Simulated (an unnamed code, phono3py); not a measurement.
# Scattering channels in CdS (Greenockite, P6_3mc), one at a time, part 5 of 6

The second- and third-order constants of CdS (Greenockite) come from an earlier supercell run; what does phono3py make of them?

Experimental results on record:
- thermal conductivity 16 W/m/K near room temperature (given in “Combining the AFLOW GIBBS and Elastic Libraries to efficiently and robustly screen thermo-mechanical properties of solids”, 2017, arXiv:1611.05714)

The unnamed code and phono3py 4.10.0; DFT LDA, scalar-relativistic, plane waves, PAW (the session's first sound run).

So far, κ at 300 K (W/m/K): step 3 (relaxation-time solution) 15.3; step 14 (boundary mean free path 0.3 micrometre) 11.0; step 15 (solver LBTE) 17.3; step 16 (solver RTA with coherences (SMM19)) 15.4; step 17 (delta function Gaussian, sigma 0.05 THz) 15.0.

The database entry behind the starting cell differs from other determinations of this structure, so it need not match the best structure at room temperature.

**19. Two-phonon phase space, third order supercell 3×3×2, supercell 3×3×2**

Level of this step: DFT LDA, scalar-relativistic, plane waves, PAW; phono3py on the unnamed code's force constants (phono3py).

The two-phonon density of states counts the channels open to a mode, without matrix elements.

Contents of phono3py.yaml:

```yaml
phono3py:
  version: "4.10.0"
  frequency_unit_conversion_factor: 15.633302
  symmetry_tolerance: 1.00000e-05

physical_unit:
  atomic_mass: "AMU"
  length: "angstrom"

space_group:
  type: "P6_3mc"
  number: 186
  Hall_symbol: "P 6c -2c"

primitive_matrix:
- [  1.000000000000000,  0.000000000000000,  0.000000000000000 ]
- [  0.000000000000000,  1.000000000000000,  0.000000000000000 ]
- [  0.000000000000000,  0.000000000000000,  1.000000000000000 ]

supercell_matrix:
- [   3,   0,   0 ]
- [   0,   3,   0 ]
- [   0,   0,   2 ]

# [primitive_cell block left out]
unit_cell:
  lattice:
  - [     4.073534191328695,     0.000000000028867,     0.000000000000000 ] # a
  - [    -2.036767095689348,     3.527784092860716,     0.000000000000000 ] # b
  - [     0.000000000000000,     0.000000000000000,     6.638253533600000 ] # c
  points:
  - symbol: Cd # 1
    coordinates: [  0.333333333333333,  0.666666666666667, -0.000535713900000 ]
    mass: 112.414000
    reduced_to: 1
  - symbol: Cd # 2
    coordinates: [  0.666666666666667,  0.333333333333333,  0.499464286100000 ]
    mass: 112.414000
    reduced_to: 2
  - symbol: S # 3
    coordinates: [  0.333333333333333,  0.666666666666667,  0.375535713900000 ]
    mass: 32.060000
    reduced_to: 3
  - symbol: S # 4
    coordinates: [  0.666666666666667,  0.333333333333333,  0.875535713900000 ]
    mass: 32.060000
    reduced_to: 4

# [supercell block left out]
phonon_supercell_matrix:
- [   3,   0,   0 ]
- [   0,   3,   0 ]
- [   0,   0,   2 ]

# [phonon_primitive_cell block left out]
# [phonon_supercell block left out]
nac:
  born_effective_charge:
  - # 1 (Cd)
    - [  2.063297721411953,  0.000000000000000,  0.000000000000000 ]
    - [  0.000000000000000,  2.063297721411953,  0.000000000000000 ]
    - [  0.000000000000000,  0.000000000000000,  2.162156918734075 ]
  - # 2 (Cd)
    - [  2.063297721411953,  0.000000000000000,  0.000000000000000 ]
    - [  0.000000000000000,  2.063297721411953,  0.000000000000000 ]
    - [  0.000000000000000,  0.000000000000000,  2.162156918734075 ]
  - # 3 (S)
    - [ -2.063297721411953,  0.000000000000000,  0.000000000000000 ]
    - [  0.000000000000000, -2.063297721411953,  0.000000000000000 ]
    - [  0.000000000000000,  0.000000000000000, -2.162156918734075 ]
  - # 4 (S)
    - [ -2.063297721411952,  0.000000000000000,  0.000000000000000 ]
    - [  0.000000000000000, -2.063297721411953,  0.000000000000000 ]
    - [  0.000000000000000,  0.000000000000000, -2.162156918734075 ]
  dielectric_constant:
    - [  6.408475421511072,  0.000000000000000,  0.000000000000000 ]
    - [  0.000000000000000,  6.408475421511071,  0.000000000000000 ]
    - [  0.000000000000000,  0.000000000000000,  6.515852874216041 ]
  unit_conversion_factor: 14.399645
```

Started as:

```console
> phono3py phono3py.yaml --mesh 21 21 11 --jdos --gp 0 --num-freq-points 80
```

Standard output:

```text
[banner, memory and clock lines left out]
Rust backend (phonors) using rayon (8 threads).
Running in phono3py.load mode.
Spglib version 2.8.0
----------------------------- General settings -----------------------------
Run mode: jdos
HDF5 data compression filter: gzip
Crystal structure was read from "phono3py.yaml".
Supercell (dim): [3 3 2]
Phonon supercell (dim-fc2): [3 3 2]
Primitive matrix:
  [1. 0. 0.]
  [0. 1. 0.]
  [0. 0. 1.]
Spacegroup: P6_3mc (186)
Use -v option to watch primitive cell, unit cell, and supercell structures.
NAC parameters were read from "phono3py.yaml".
fc3 was read from "fc3.hdf5".
fc2 was read from "fc2.hdf5".
----------------------------- Force constants ------------------------------
Max drift of fc3: 0.00040000 (xxz) 0.00040000 (xxz) 0.00040000 (xzx)
Max drift of fc2: -0.00050000 (zy) -0.00050000 (zy)
--------------------------- Calculation settings ---------------------------
Non-analytical term correction (NAC): True
NAC unit conversion factor:  14.39964
BZ integration: Tetrahedron-method
Cutoff frequency: 0.01
Number of frequency sampling points: 80
Mesh sampling: [ 21 21 11 ]
Generating grid system ... [ 21 21 11 ]
  PRB 50, 13035(R) (1994), PRB 55, 10355 (1997)
  G-cutoff distance: 0.91, Number of G-points: 313, Lambda: 0.24
--------------------------------- Joint DOS ---------------------------------
Running harmonic phonon calculations...
======================= Grid point 0 (1/1) =======================
q-point: ( 0.00  0.00  0.00)
Number of triplets: 288
Frequency
  -0.023
  -0.023
  -0.000
   1.259
   1.259
   4.106
   7.218
   7.428
   7.428
   7.819
   7.819
   9.202
Tetrahedron method is used.
Calculations at 80 frequency points are divided into 8 batches.
1/8: [ 1  2  3  4  5  6  7  8  9 10]
2/8: [11 12 13 14 15 16 17 18 19 20]
3/8: [21 22 23 24 25 26 27 28 29 30]
4/8: [31 32 33 34 35 36 37 38 39 40]
5/8: [41 42 43 44 45 46 47 48 49 50]
6/8: [51 52 53 54 55 56 57 58 59 60]
7/8: [61 62 63 64 65 66 67 68 69 70]
8/8: [71 72 73 74 75 76 77 78 79 80]
JDOS is written into "jdos-m212111-g0.dat".
```

Elapsed: 0.75 s, on 8 threads of Arm Neoverse V1, shared host; peak memory 0.11 GiB; 1.7 s of CPU time.

The joint density of states at Gamma by frequency; read off at these points:

```
frequency (THz)  absorption class (1/THz)  decay class (1/THz)
           0.00                         0                    0
           0.24                      47.9              0.00618
           0.47                      42.0               0.0318
           0.94                      23.7                0.147
           1.42                      6.64                0.396
           2.12                      14.4                 2.15
           2.59                      10.7                 4.53
           3.07                     0.937                 9.92
           3.54                      1.31                 12.0
           4.01                      12.4                 5.82
           4.25                      16.8                 4.02
           4.48                      12.5                 2.91
           4.72                      19.7                 3.50
           4.95                      16.9                 4.23
           5.43                      5.65                 8.01
           6.13                      19.5                 9.89
           6.61                      45.2                0.568
           7.08                      24.0                0.752
           7.55                      21.5                 1.23
           8.02                      2.94                 3.63
           8.49                     0.690                 5.49
           8.96                    0.0521                 7.02
           9.67                         0                 23.2
          10.14                         0                 29.4
          10.62                         0                 26.6
          11.09                         0                 13.9
          11.56                         0                 5.76
          12.03                         0                 9.99
          12.50                         0                 12.0
          13.21                         0                 10.1
          13.68                         0                    0
          14.15                         0                    0
          14.63                         0               0.0502
          15.10                         0                0.978
          15.57                         0                 4.19
          16.04                         0                 7.72
          16.51                         0                 16.0
          17.22                         0                 18.8
          17.69                         0                 5.98
          18.16                         0                 5.94
          18.64                         0                    0
```

Distinct peaks of the joint density of states at Gamma (absorption class) stand at 0.24, 2.12, 4.72 and 6.61 THz; the one at 0.24 THz is strongest.

**20. Without the dipole term, third order supercell 3×3×2, supercell 3×3×2**

Dropping the dipole term shows how much the LO–TO splitting matters for scattering.

phono3py.yaml is that of step 19.

Started as:

```console
> phono3py phono3py.yaml --mesh 15 15 7 --br --isotope --nonac --ts 100 300 600
```

Standard output:

```text
Rust backend (phonors) using rayon (8 threads).
Running in phono3py.load mode.
Spglib version 2.8.0
----------------------------- General settings -----------------------------
Run mode: conductivity-RTA
HDF5 data compression filter: gzip
Crystal structure was read from "phono3py.yaml".
Supercell (dim): [3 3 2]
Phonon supercell (dim-fc2): [3 3 2]
Primitive matrix:
  [1. 0. 0.]
  [0. 1. 0.]
  [0. 0. 1.]
Spacegroup: P6_3mc (186)
Use -v option to watch primitive cell, unit cell, and supercell structures.
fc3 was read from "fc3.hdf5".
fc2 was read from "fc2.hdf5".
----------------------------- Force constants ------------------------------
Max drift of fc3: 0.00040000 (xxz) 0.00040000 (xxz) 0.00040000 (xzx)
Max drift of fc2: -0.00050000 (zy) -0.00050000 (zy)
--------------------------- Calculation settings ---------------------------
BZ integration: Tetrahedron-method
Temperature:  100.0  300.0  600.0
Cutoff frequency: 0.01
Mesh sampling: [ 15 15 7 ]
Generating grid system ... [ 15 15 7 ]
fc3-r2q-transformation over three atoms: True
--------------------------- Phonon calculations ----------------------------
Running harmonic phonon calculations...
-------------------- Lattice thermal conductivity (RTA) --------------------
Running heat capacity calculations...
Running velocity calculations...
Running isotope scattering calculations with tetrahedron method...
======================= Grid point 0 (1/108) =======================
q-point: ( 0.00  0.00  0.00)
Boundary mean free path (millimeter): 1000.000
Mass variance parameters: 2.72e-04 2.72e-04 1.65e-04 1.65e-04
Number of triplets: 108
Frequency     group velocity (x, y, z)     |gv|
  -0.023   (   0.000    0.000    0.000)    0.000
  -0.023   (   0.000    0.000    0.000)    0.000
  -0.000   (   0.000    0.000    0.000)    0.000
   1.259   (   0.000    0.000    0.000)    0.000
   1.259   (   0.000    0.000    0.000)    0.000
   4.106   (   0.000    0.000    0.000)    0.000
   7.218   (   0.000    0.000    0.000)    0.000
   7.428   (   0.000    0.000    0.000)    0.000
   7.428   (   0.000    0.000    0.000)    0.000
   7.819   (   0.000    0.000    0.000)    0.000
   7.819   (   0.000    0.000    0.000)    0.000
   9.202   (   0.000    0.000    0.000)    0.000
======================= Grid point 1 (2/108) =======================
q-point: ( 0.07  0.00  0.00)
Boundary mean free path (millimeter): 1000.000
Mass variance parameters: 2.72e-04 2.72e-04 1.65e-04 1.65e-04
Number of triplets: 256
Frequency     group velocity (x, y, z)     |gv|
   0.221   (  16.860    9.734    0.000)   19.468
   0.258   (  11.911    6.877    0.000)   13.753
   0.770   (  33.022   19.065    0.000)   38.131
   1.274   (   1.403    0.810    0.000)    1.621
[...]
[105 grid points left out]
======================= Grid point 805 (108/108) =======================
q-point: ( 0.33  0.33  0.43)
Boundary mean free path (millimeter): 1000.000
Mass variance parameters: 2.72e-04 2.72e-04 1.65e-04 1.65e-04
Number of triplets: 165
Frequency     group velocity (x, y, z)     |gv|
[...]
4.235   (  -0.545   -0.945    2.120)    2.384
   4.235   (   0.545    0.945    2.120)    2.384
   8.147   (  -0.401   -0.694   -1.331)    1.553
   8.147   (   0.401    0.694   -1.331)    1.554
   8.735   (  -0.451   -0.781    0.020)    0.902
   8.735   (   0.451    0.782    0.020)    0.903
   8.916   (  -0.000   -0.000    6.484)    6.484
   9.053   (  -0.000   -0.000   -6.024)    6.024
=================== End of collection of collisions ===================
----------- Thermal conductivity (W/m-k) with tetrahedron method -----------
#  T(K)        xx         yy         zz         yz         xz         xy
  100.0      44.421     44.421     57.237      0.000     -0.000      0.000
  300.0      14.913     14.913     18.584      0.000     -0.000      0.000
  600.0       7.749      7.749      9.539      0.000     -0.000      0.000

Thermal conductivity related properties were written into
"kappa-m15157.hdf5".
Summary of calculation was written in "phono3py.yaml".
```

Wall time 13 s (8 threads); peak memory 0.09 GiB; 97 s of CPU time.

Read from the output:

| Item | Value |
| --- | --- |
| κ at 300 K | 16.14 W/m/K |
| κ xx, yy, zz at 300 K | 14.91, 14.91, 18.58 W/m/K |

W/m/K. Kappa, by row:

```
T (K)     xx     yy     zz  yz  xz  xy
  100  44.42  44.42  57.24   0   0   0
  300  14.91  14.91  18.58   0   0   0
  600  7.749  7.749  9.539   0   0   0
```

κ at 300 K goes from 15.3 to 16.1 W/(m K). The supercell's own wavevectors keep most of the splitting, so this tests the interpolation near the zone centre.

**21. A changed mass, third order supercell 3×3×2, supercell 3×3×2**

Changing one mass at fixed force constants separates the effect of mass from that of bonding.

phono3py.yaml is that of step 20.

Started as:

```console
> phono3py phono3py.yaml --mesh 15 15 7 --br --mass 112.414 112.414 96.180 96.180 --ts 100 300 600
```

Standard output:

```text
[banner, memory and clock lines left out]
Rust backend (phonors) using rayon (8 threads).
Running in phono3py.load mode.
Spglib version 2.8.0
----------------------------- General settings -----------------------------
Run mode: conductivity-RTA
HDF5 data compression filter: gzip
Crystal structure was read from "phono3py.yaml".
Supercell (dim): [3 3 2]
Phonon supercell (dim-fc2): [3 3 2]
Primitive matrix:
  [1. 0. 0.]
  [0. 1. 0.]
  [0. 0. 1.]
Spacegroup: P6_3mc (186)
Use -v option to watch primitive cell, unit cell, and supercell structures.
NAC parameters were read from "phono3py.yaml".
fc3 was read from "fc3.hdf5".
fc2 was read from "fc2.hdf5".
----------------------------- Force constants ------------------------------
Max drift of fc3: 0.00040000 (xxz) 0.00040000 (xxz) 0.00040000 (xzx)
Max drift of fc2: -0.00050000 (zy) -0.00050000 (zy)
--------------------------- Calculation settings ---------------------------
Non-analytical term correction (NAC): True
NAC unit conversion factor:  14.39964
BZ integration: Tetrahedron-method
Temperature:  100.0  300.0  600.0
Cutoff frequency: 0.01
Mesh sampling: [ 15 15 7 ]
Generating grid system ... [ 15 15 7 ]
fc3-r2q-transformation over three atoms: True
--------------------------- Phonon calculations ----------------------------
  PRB 50, 13035(R) (1994), PRB 55, 10355 (1997)
  G-cutoff distance: 0.91, Number of G-points: 313, Lambda: 0.24
Running harmonic phonon calculations...
-------------------- Lattice thermal conductivity (RTA) --------------------
Running heat capacity calculations...
Running velocity calculations...
======================= Grid point 0 (1/108) =======================
q-point: ( 0.00  0.00  0.00)
Boundary mean free path (millimeter): 1000.000
Number of triplets: 108
Frequency     group velocity (x, y, z)     |gv|
  -0.019   (   0.000    0.000    0.000)    0.000
  -0.019   (   0.000    0.000    0.000)    0.000
  -0.000   (   0.000    0.000    0.000)    0.000
   1.081   (   0.000    0.000    0.000)    0.000
   1.081   (  -0.000    0.000    0.000)    0.000
   3.906   (   0.000    0.000   -0.000)    0.000
   5.007   (  -0.000   -0.000    0.000)    0.000
   5.153   (  -0.000    0.000   -0.000)    0.000
   5.153   (  -0.000    0.000   -0.000)    0.000
   5.259   (   0.000    0.000   -0.000)    0.000
   5.259   (   0.000   -0.000    0.000)    0.000
   5.585   (   0.000    0.000   -0.000)    0.000
======================= Grid point 1 (2/108) =======================
q-point: ( 0.07  0.00  0.00)
Boundary mean free path (millimeter): 1000.000
Number of triplets: 256
Frequency     group velocity (x, y, z)     |gv|
   0.213   (   9.841    5.682    0.000)   11.364
   0.242   (  15.167    8.757    0.000)   17.513
   0.652   (  28.241   16.305    0.000)   32.610
   1.082   (   0.260    0.150    0.000)    0.300
[...]
[105 grid points left out]
======================= Grid point 805 (108/108) =======================
q-point: ( 0.33  0.33  0.43)
Boundary mean free path (millimeter): 1000.000
Number of triplets: 165
Frequency     group velocity (x, y, z)     |gv|
[...]
4.132   (  -1.002   -1.736    2.563)    3.254
   4.132   (   1.003    1.737    2.563)    3.254
   5.137   (  -0.804   -1.392    1.591)    2.262
   5.137   (   0.803    1.392    1.592)    2.262
   5.410   (  -0.476   -0.824   -2.155)    2.356
   5.410   (   0.476    0.824   -2.154)    2.355
   5.723   (  -0.000   -0.000    2.266)    2.266
   5.774   (  -0.000   -0.000   -2.367)    2.367
=================== End of collection of collisions ===================
----------- Thermal conductivity (W/m-k) with tetrahedron method -----------
#  T(K)        xx         yy         zz         yz         xz         xy
  100.0      29.792     29.792     30.981      0.000      0.000      0.000
  300.0       8.565      8.565      8.791      0.000      0.000      0.000
  600.0       4.217      4.217      4.324      0.000      0.000      0.000

Thermal conductivity related properties were written into
"kappa-m15157.hdf5".
Summary of calculation was written in "phono3py.yaml".
```

Elapsed: 13 s, on 8 threads; peak memory 0.09 GiB.

This step gave:

```yaml
kappa_at_300_k: 8.641 W/m/K
kappa_xx_yy_zz_at_300_k: 8.565, 8.565, 8.791 W/m/K
```

W/m/K. Kappa, by row:

```
T (K)     xx     yy     zz  yz  xz  xy
  100  29.79  29.79  30.98   0   0   0
  300  8.565  8.565  8.791   0   0   0
  600  4.217  4.217  4.324   0   0   0
```

Without isotope scattering in either run, κ at 300 K goes from 17.2 to 8.64 W/(m K).

[end of part 5 of 6]

[Long decimals in the printed logs are rounded to 6 places.]

[Logs are printed without paths, hosts, clocks, repeated set-up lines and the standing remarks that a program may print on its own settings, such as how far it seeks lower states.]

[Hosts, paths, dates, database ids (printed as entryN), source tags and the programs' standing remarks are cut or masked in the printed files.]

[Where the starting crystal was built by hand or by swapping elements, it need not be the compound's stable phase.]

[A step with changed settings may run another functional than the one named; its input shows which.]

[Pressures of single members of a volume series are the stress at the run's cutoff; with an incomplete basis they can lie off −dE/dV of the same runs, and they are not shown converged.]
